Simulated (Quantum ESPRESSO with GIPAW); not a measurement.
## Solid-state NMR of SnS2 by GIPAW

Wanted: NMR shieldings for each site of SnS2.

Main program and level: Quantum ESPRESSO with GIPAW 8.0dev (patched build); DFT, PBEsol, plane-wave PAW (pslibrary 1.0.0 recipes), scalar-relativistic, GIPAW; a patched development version of the program.

**1. Starting point**

The structure is cubic, space group Fd-3m (No. 227). The conventional cell has a = 10.432 Å, b = 10.432 Å, c = 10.432 Å, α = 90.00°, β = 90.00°, γ = 90.00°. Sn has 6 S at 2.58 Å nearest. Nearest to S lie 3 Sn at 2.58 Å. Farther neighbours and most contacts between anions are not listed.

The cell is a computed entry of the Materials Project; it need not be the form that is stable at ambient conditions.

This structure had its atoms relaxed beforehand (DFT, PBEsol, plane-wave PAW (pslibrary 1.0.0 recipes), Quantum ESPRESSO with GIPAW), starting from the database entry, since shieldings follow bond lengths closely.

**2. Self-consistent run**

First the ground state. The response equations take the occupied wavefunctions as exact, so conv_thr is set much tighter than for an energy. No empty states are asked for: the response is solved without them. The mesh has a spacing of 0.15 Å⁻¹ at most. The PAW files were made with ld1.x from the pslibrary 1.0.0 recipes, with GIPAW reconstruction switched on.

File scf.in:

```
&control
  calculation = 'scf'
  prefix = 'x'
  outdir = './tmp/'
  pseudo_dir = './'
/
&system
  ibrav = 0
  nat = 12
  ntyp = 2
  ecutwfc = 55
  ecutrho = 330
  nbnd = 52
/
&electrons
  conv_thr = 1.0d-10
  mixing_beta = 0.7
  electron_maxstep = 100
/
ATOMIC_SPECIES
  Sn 118.710 Sn.pbesol-dn-kjpaw_psl.1.0.0-gipaw.UPF
  S 32.060 S.pbesol-n-kjpaw_psl.1.0.0-gipaw.UPF
CELL_PARAMETERS angstrom
  0.00000000 5.21579375 5.21579375
  5.21579375 0.00000000 5.21579375
  5.21579375 5.21579375 0.00000000
ATOMIC_POSITIONS crystal
  Sn 0.12500000 0.12500000 0.12500000
  Sn 0.12500000 0.12500000 0.62500000
  Sn 0.12500000 0.62500000 0.12500000
  Sn 0.62500000 0.12500000 0.12500000
  S 0.37254273 0.37254273 0.37254273
  S 0.37254273 0.37254273 0.88237179
  S 0.37254273 0.88237179 0.37254273
  S 0.88237179 0.37254273 0.37254273
  S 0.87745727 0.87745727 0.87745727
  S 0.87745727 0.87745727 0.36762821
  S 0.87745727 0.36762821 0.87745727
  S 0.36762821 0.87745727 0.87745727
K_POINTS automatic
  7 7 7 0 0 0
```

Launch:

```console
$ mpirun -np 4 pw.x -nk 4 -in scf.in > scf.out
```

Log:

```text
using ibrav=0 with symmetry is DISCOURAGED, use correct ibrav instead

     bravais-lattice index     =            0
     lattice parameter (alat)  =      13.9391  a.u.
     unit-cell volume          =    1915.0840 (a.u.)^3
     number of atoms/cell      =           12
     number of atomic types    =            2
     number of electrons       =       104.00
     number of Kohn-Sham states=           52
     kinetic-energy cutoff     =      55.0000  Ry
     charge density cutoff     =     330.0000  Ry
     scf convergence threshold =      1.0E-10
     mixing beta               =       0.7000
     number of iterations used =            8  plain     mixing
     Exchange-correlation= SLA-PW-PSX-PSC
                           (   1   4  10   8   0   0   0)
[...]
Sn               14.00   118.71000     Sn( 1.00)
     S                 6.00    32.06000     S ( 1.00)

     48 Sym. Ops., with inversion, found (24 have fractional translation)
[...]
number of k points=    20
[...]
Dense  grid:   193769 G-vectors     FFT dimensions: (  96,  96,  96)

     Smooth grid:   105395 G-vectors     FFT dimensions: (  72,  72,  72)

     Initial potential from superposition of free atoms

     starting charge     103.9947, renormalised to     104.0000
     Starting wfcs are   68 randomized atomic wfcs

     Self-consistent Calculation

     iteration #  1     ecut=    55.00 Ry     beta= 0.70
     Davidson diagonalization with overlap
     ethr =  1.00E-02,  avg # of iterations =  2.0

     Threshold (ethr) on eigenvalues was too large:
     Diagonalizing with lowered threshold

     Davidson diagonalization with overlap
     ethr =  5.56E-04,  avg # of iterations =  2.0

     total energy              =   -2266.24476706 Ry
     estimated scf accuracy    <       0.52847561 Ry

     iteration #  2     ecut=    55.00 Ry     beta= 0.70
     Davidson diagonalization with overlap
     ethr =  5.08E-04,  avg # of iterations =  3.2

     total energy              =   -2266.37112137 Ry
     estimated scf accuracy    <       0.50296768 Ry

     iteration #  3     ecut=    55.00 Ry     beta= 0.70
[...]
total energy              =   -2266.46796723 Ry
     estimated scf accuracy    <       0.00977682 Ry

[...]
total energy              =   -2266.47342516 Ry
[...]
iteration # 10     ecut=    55.00 Ry     beta= 0.70
     Davidson diagonalization with overlap
     ethr =  3.62E-11,  avg # of iterations =  2.0

     total energy              =   -2266.47342516 Ry
     estimated scf accuracy    <       0.00000002 Ry

     iteration # 11     ecut=    55.00 Ry     beta= 0.70
     Davidson diagonalization with overlap
     ethr =  2.06E-11,  avg # of iterations =  3.3

     End of self-consistent calculation
     [one-electron energies left out]

!    total energy              =   -2266.47342516 Ry
     total all-electron energy =    -55774.229171 Ry
     estimated scf accuracy    <          7.8E-11 Ry

     The total energy is the sum of the following terms:
     one-electron contribution =    -367.11724887 Ry
     hartree contribution      =     248.22528518 Ry
     xc contribution           =    -231.10749824 Ry
     ewald contribution        =    -453.74318756 Ry
     one-center paw contrib.   =   -1462.73077568 Ry

     convergence has been achieved in  11 iterations
[...]
JOB DONE.
```

Elapsed: 2.4 min, on 4 MPI ranks of Arm Neoverse V2, shared host; peak memory 1.7 GiB.

It converged in 11 cycles to an estimated accuracy of 8e-11 Ry, on 20 irreducible k-points.

**3. GIPAW: job nmr**

A uniform field breaks periodicity, so gipaw.x applies it as a wave of small q and takes the limit. It solves for the first-order states, builds the induced current and gets the field at each nucleus by Biot–Savart; the PAW spheres add what the smooth waves miss near the nuclei. pawproj makes the reconstruction use the PAW data sets' own projectors.

File nmr.in:

```
&inputgipaw
  job = 'nmr'
  prefix = 'x'
  tmp_dir = './tmp/'
  restart_mode = 'from_scratch'
  verbosity = 'low'
  q_gipaw = 0.01
  spline_ps = .true.
  conv_threshold = 1.0d-11
  use_nmr_macroscopic_shape = .false.
  pawproj(1) = .true.
  pawproj(2) = .true.
/
```

Launch:

```console
$ mpirun -np 4 gipaw.x -in nmr.in > nmr.out
```

Log:

```text
[banner, memory and clock lines left out]
[a note of our patched build left out]

     Parallelizing q-star over 1 images

     IMPORTANT: XC functional enforced from input :
     Exchange-correlation= PBESOL
                           (   1   4  10   8   0   0   0)
     Any further DFT definition will be discarded
     Please, verify this is what you really want

[...]
alpha_pv=     41.8256 eV

     spline_ps is .false., expect some extrapolation errors

     q-space interpolation up to    66.00 Rydberg

     GIPAW job: nmr
     NMR macroscopic correction: no
[...]
Computing the magnetic susceptibility     isolve=0    ethr=  0.1000E-10
     Starting from scratch
     k-point #    1 of    20      pool #  1    cpu time:       1.7
[...]
End of magnetic susceptibility calculation

     f-sum rule (1st term):
           -97.2679          0.0000          0.0000
            -0.0000        -97.2679          0.0000
             0.0000          0.0000        -97.2679

     f-sum rule (2nd term):
            -0.8355         -0.0000          0.0000
            -0.0000         -0.8355         -0.0000
             0.0000         -0.0000         -0.8355

     f-sum rule (should be   -98.0986):
           -98.1034          0.0000          0.0000
            -0.0000        -98.1034          0.0000
             0.0000          0.0000        -98.1034

[... susceptibilities left out ...]
     Contributions to the NMR chemical shifts: -------------------------------

     Macroscopic shape contribution in ppm:                    0.00
             0.0000          0.0000          0.0000
             0.0000          0.0000          0.0000
             0.0000          0.0000          0.0000

     Core contribution in ppm:

     Atom  1  Sn  pos: (  0.176777  0.176777  0.176777)  core sigma:        5052.50
     Atom  2  Sn  pos: (  0.530330  0.530330  0.176777)  core sigma:        5052.50
     Atom  3  Sn  pos: (  0.530330  0.176777  0.530330)  core sigma:        5052.50
     Atom  4  Sn  pos: (  0.176777  0.530330  0.530330)  core sigma:        5052.50
     Atom  5  S   pos: (  0.526855  0.526855  0.526855)  core sigma:         978.84
     Atom  6  S   pos: (  0.887359  0.887359  0.526855)  core sigma:         978.84
     Atom  7  S   pos: (  0.887359  0.526855  0.887359)  core sigma:         978.84
     Atom  8  S   pos: (  0.526855  0.887359  0.887359)  core sigma:         978.84
     Atom  9  S   pos: (  1.240912  1.240912  1.240912)  core sigma:         978.84
     Atom 10  S   pos: (  0.880408  0.880408  1.240912)  core sigma:         978.84
     Atom 11  S   pos: (  0.880408  1.240912  0.880408)  core sigma:         978.84
     Atom 12  S   pos: (  1.240912  0.880408  0.880408)  core sigma:         978.84

     Bare contribution in ppm:

     Atom  1  Sn  pos: (  0.176777  0.176777  0.176777)  bare sigma:          94.56
[...]
Atom  2  Sn  pos: (  0.530330  0.530330  0.176777)  bare sigma:          94.56
[...]
Atom  3  Sn  pos: (  0.530330  0.176777  0.530330)  bare sigma:          94.56
[...]
Atom  4  Sn  pos: (  0.176777  0.530330  0.530330)  bare sigma:          94.56
[...]
Atom  5  S   pos: (  0.526855  0.526855  0.526855)  bare sigma:         -49.83
[...]
Atom  6  S   pos: (  0.887359  0.887359  0.526855)  bare sigma:         -49.83
[...]
Atom  7  S   pos: (  0.887359  0.526855  0.887359)  bare sigma:         -49.83
[...]
Atom  8  S   pos: (  0.526855  0.887359  0.887359)  bare sigma:         -49.83
[...]
Atom  9  S   pos: (  1.240912  1.240912  1.240912)  bare sigma:         -49.83
[...]
Atom 10  S   pos: (  0.880408  0.880408  1.240912)  bare sigma:         -49.83
[...]
Atom 11  S   pos: (  0.880408  1.240912  0.880408)  bare sigma:         -49.83
[...]
Atom 12  S   pos: (  1.240912  0.880408  0.880408)  bare sigma:         -49.83
[...]
Diamagnetic contribution in ppm:

     Atom  1  Sn  pos: (  0.176777  0.176777  0.176777)  dia sigma:         103.42
[...]
Atom  2  Sn  pos: (  0.530330  0.530330  0.176777)  dia sigma:         103.42
[...]
Atom  3  Sn  pos: (  0.530330  0.176777  0.530330)  dia sigma:         103.42
[...]
Atom  4  Sn  pos: (  0.176777  0.530330  0.530330)  dia sigma:         103.42
[...]
Atom  5  S   pos: (  0.526855  0.526855  0.526855)  dia sigma:          -5.73
[...]
Atom  6  S   pos: (  0.887359  0.887359  0.526855)  dia sigma:          -5.73
[...]
Atom  7  S   pos: (  0.887359  0.526855  0.887359)  dia sigma:          -5.73
[...]
Atom  8  S   pos: (  0.526855  0.887359  0.887359)  dia sigma:          -5.73
[...]
Atom  9  S   pos: (  1.240912  1.240912  1.240912)  dia sigma:          -5.73
[...]
Atom 10  S   pos: (  0.880408  0.880408  1.240912)  dia sigma:          -5.73
[...]
Atom 11  S   pos: (  0.880408  1.240912  0.880408)  dia sigma:          -5.73
[...]
Atom 12  S   pos: (  1.240912  0.880408  0.880408)  dia sigma:          -5.73
[...]
Paramagnetic contribution in ppm:

     Atom  1  Sn  pos: (  0.176777  0.176777  0.176777)  para sigma:         -67.08
[...]
Atom  2  Sn  pos: (  0.530330  0.530330  0.176777)  para sigma:         -67.08
[...]
Atom  3  Sn  pos: (  0.530330  0.176777  0.530330)  para sigma:         -67.08
[...]
Atom  4  Sn  pos: (  0.176777  0.530330  0.530330)  para sigma:         -67.08
[...]
Atom  5  S   pos: (  0.526855  0.526855  0.526855)  para sigma:       -1350.02
[...]
Atom  6  S   pos: (  0.887359  0.887359  0.526855)  para sigma:       -1350.02
[...]
Atom  7  S   pos: (  0.887359  0.526855  0.887359)  para sigma:       -1350.02
[...]
Atom  8  S   pos: (  0.526855  0.887359  0.887359)  para sigma:       -1350.02
[...]
Atom  9  S   pos: (  1.240912  1.240912  1.240912)  para sigma:       -1350.02
[...]
Atom 10  S   pos: (  0.880408  0.880408  1.240912)  para sigma:       -1350.02
[...]
Atom 11  S   pos: (  0.880408  1.240912  0.880408)  para sigma:       -1350.02
[...]
Atom 12  S   pos: (  1.240912  0.880408  0.880408)  para sigma:       -1350.02
[...]
Paramagnetic US occ-occ contribution in ppm:

     Atom  1  Sn  pos: (  0.176777  0.176777  0.176777)  para_oo sigma:          -5.17
[...]
Atom  2  Sn  pos: (  0.530330  0.530330  0.176777)  para_oo sigma:          -5.17
[...]
Atom  3  Sn  pos: (  0.530330  0.176777  0.530330)  para_oo sigma:          -5.17
[...]
Atom  4  Sn  pos: (  0.176777  0.530330  0.530330)  para_oo sigma:          -5.17
[...]
Atom  5  S   pos: (  0.526855  0.526855  0.526855)  para_oo sigma:          -1.07
[...]
Atom  6  S   pos: (  0.887359  0.887359  0.526855)  para_oo sigma:          -1.07
[...]
Atom  7  S   pos: (  0.887359  0.526855  0.887359)  para_oo sigma:          -1.07
[...]
Atom  8  S   pos: (  0.526855  0.887359  0.887359)  para_oo sigma:          -1.07
[...]
Atom  9  S   pos: (  1.240912  1.240912  1.240912)  para_oo sigma:          -1.07
[...]
Atom 10  S   pos: (  0.880408  0.880408  1.240912)  para_oo sigma:          -1.07
[...]
Atom 11  S   pos: (  0.880408  1.240912  0.880408)  para_oo sigma:          -1.07
[...]
Atom 12  S   pos: (  1.240912  0.880408  0.880408)  para_oo sigma:          -1.07
[...]
Paramagnetic US L_R Q_R contribution in ppm:

     Atom  1  Sn  pos: (  0.176777  0.176777  0.176777)  para_lq sigma:       -2080.69
[...]
Atom  2  Sn  pos: (  0.530330  0.530330  0.176777)  para_lq sigma:       -2080.69
[...]
Atom  3  Sn  pos: (  0.530330  0.176777  0.530330)  para_lq sigma:       -2080.69
[...]
Atom  4  Sn  pos: (  0.176777  0.530330  0.530330)  para_lq sigma:       -2080.69
[...]
Atom  5  S   pos: (  0.526855  0.526855  0.526855)  para_lq sigma:         146.53
[...]
Atom  6  S   pos: (  0.887359  0.887359  0.526855)  para_lq sigma:         146.53
[...]
Atom  7  S   pos: (  0.887359  0.526855  0.887359)  para_lq sigma:         146.53
[...]
Atom  8  S   pos: (  0.526855  0.887359  0.887359)  para_lq sigma:         146.53
[...]
Atom  9  S   pos: (  1.240912  1.240912  1.240912)  para_lq sigma:         146.53
[...]
Atom 10  S   pos: (  0.880408  0.880408  1.240912)  para_lq sigma:         146.53
[...]
Atom 11  S   pos: (  0.880408  1.240912  0.880408)  para_lq sigma:         146.53
[...]
Atom 12  S   pos: (  1.240912  0.880408  0.880408)  para_lq sigma:         146.53
[...]
Total NMR chemical shifts in ppm: ---------------------------------------
     (adopting the Simpson convention for anisotropy and asymmetry)-----------

     Atom  1  Sn  pos: (  0.176777  0.176777  0.176777)  Total sigma:        3097.54
          3097.5364         13.8612         13.8612
            13.8612       3097.5364         13.8612
            13.8612         13.8612       3097.5364

     Sn      1    anisotropy:     41.58    eta:    0.0000
[...]
Atom  2  Sn  pos: (  0.530330  0.530330  0.176777)  Total sigma:        3097.54
[... its tensor is left out ...]
     Atom  3  Sn  pos: (  0.530330  0.176777  0.530330)  Total sigma:        3097.54
[... its tensor is left out ...]
     Atom  4  Sn  pos: (  0.176777  0.530330  0.530330)  Total sigma:        3097.54
[... its tensor is left out ...]
     Atom  5  S   pos: (  0.526855  0.526855  0.526855)  Total sigma:        -281.28
          -281.2781        -21.3247        -21.3247
           -21.3247       -281.2781        -21.3247
           -21.3247        -21.3247       -281.2781

     S       5    anisotropy:    -63.97    eta:    0.0000
[...]
Atom  6  S   pos: (  0.887359  0.887359  0.526855)  Total sigma:        -281.28
[... its tensor is left out ...]
     Atom  7  S   pos: (  0.887359  0.526855  0.887359)  Total sigma:        -281.28
[... its tensor is left out ...]
     Atom  8  S   pos: (  0.526855  0.887359  0.887359)  Total sigma:        -281.28
[... its tensor is left out ...]
     Atom  9  S   pos: (  1.240912  1.240912  1.240912)  Total sigma:        -281.28
[... its tensor is left out ...]
     Atom 10  S   pos: (  0.880408  0.880408  1.240912)  Total sigma:        -281.28
[... its tensor is left out ...]
     Atom 11  S   pos: (  0.880408  1.240912  0.880408)  Total sigma:        -281.28
[... its tensor is left out ...]
     Atom 12  S   pos: (  1.240912  0.880408  0.880408)  Total sigma:        -281.28
[... its tensor is left out ...]
```

Elapsed: 50 min, on 4 MPI ranks; peak memory 0.94 GiB.

The f-sum rule is met to 0.0048 of 98.1 (0.005 %). Converged shieldings require that this miss be small, but a small miss does not prove them.

From the symmetric part of each tensor, with principal values σ11 ≤ σ22 ≤ σ33: σ_iso is their mean, the span is σ33 − σ11 and the skew 3(σ_iso − σ22)/span. (gipaw.x prints an anisotropy in another convention.)

```
site  atom no.  atoms in cell  σ_iso (ppm)  span (ppm)   skew
  Sn         1              4         3098          42   1.00
   S         5              8       -281.3        64.0  -1.00
```

The macroscopic shape term is switched off. For a spherical sample the valence susceptibility of this run would add about 5 ppm to every site, a rough estimate, since the susceptibility converges slowly and lacks part of the PAW terms. Differences within the crystal don't depend on it, but shieldings of different compounds can't be compared to better than a few ppm without it.

An axis of order three or more runs through Sn and S, so two principal values coincide and the skew is ±1. In this run the largest span is that of S (site symmetry 3m), with principal values -323.9, -260.0 and -260.0 ppm.

33S also has a quadrupolar coupling here. It is not given: on PAW files the efg job of this gipaw.x leaves out the augmentation charge of neighbouring atoms and can miss by tens of per cent.

**4. NMR parameters by site**

Covalently bonded atoms count as neighbours within 1.18 times the sum of their radii. Otherwise a cation's neighbours lie within 1.2 times its shortest bond (1.3 for large cations, each anion's radius taken off where they differ), and an anion's are the cations that count it.

```
site  atom no.  atoms in cell  surroundings  bonds (Å)  σ_iso (ppm)
  Sn         1              4          SnS6      2.583         3098
   S         5              8  bound to Sn3      2.583       -281.3
```

**5. Summary of results**

| Property | Result |
| --- | --- |
| 119Sn shielding without shape term | 3098 ppm |
| 33S shielding without shape term | -281.3 ppm |

What this shows: 119Sn has one site (SnS6), with isotropic shielding 3098 ppm (shape term left out). A shift needs a reference, δ = σ_ref − σ, fixed on measured compounds; for 119Sn of this kind at this level too few were at hand, or they scattered too widely about a line, so none is given. No sound run at another cutoff or mesh is at hand, so convergence rests on the f-sum rule and on experience with these files. Spin-orbit coupling is missing, which matters for Sn and for the light atoms bound to such centres. The scalar-relativistic files are used with non-relativistic response operators, which weighs most on the heavy atoms' own shieldings. This build of gipaw.x prints that it is not audited and that its numbers are no references by themselves. It also reports spline_ps as false although the input sets it; why was not traced.

[Banner, clock, file and message-heading lines were taken out of the pw.x and gipaw.x logs.]

[Logs are printed without paths, hosts, clocks, repeated set-up lines and the standing remarks that a program may print on its own settings, such as how far it seeks lower states.]

[Hosts, paths, dates, database ids (printed as entryN), source tags and the programs' standing remarks are cut or masked in the printed files.]

[Where no reference line passes its bar on scatter, no shift is given, so a measured shift of this compound may stand uncompared.]
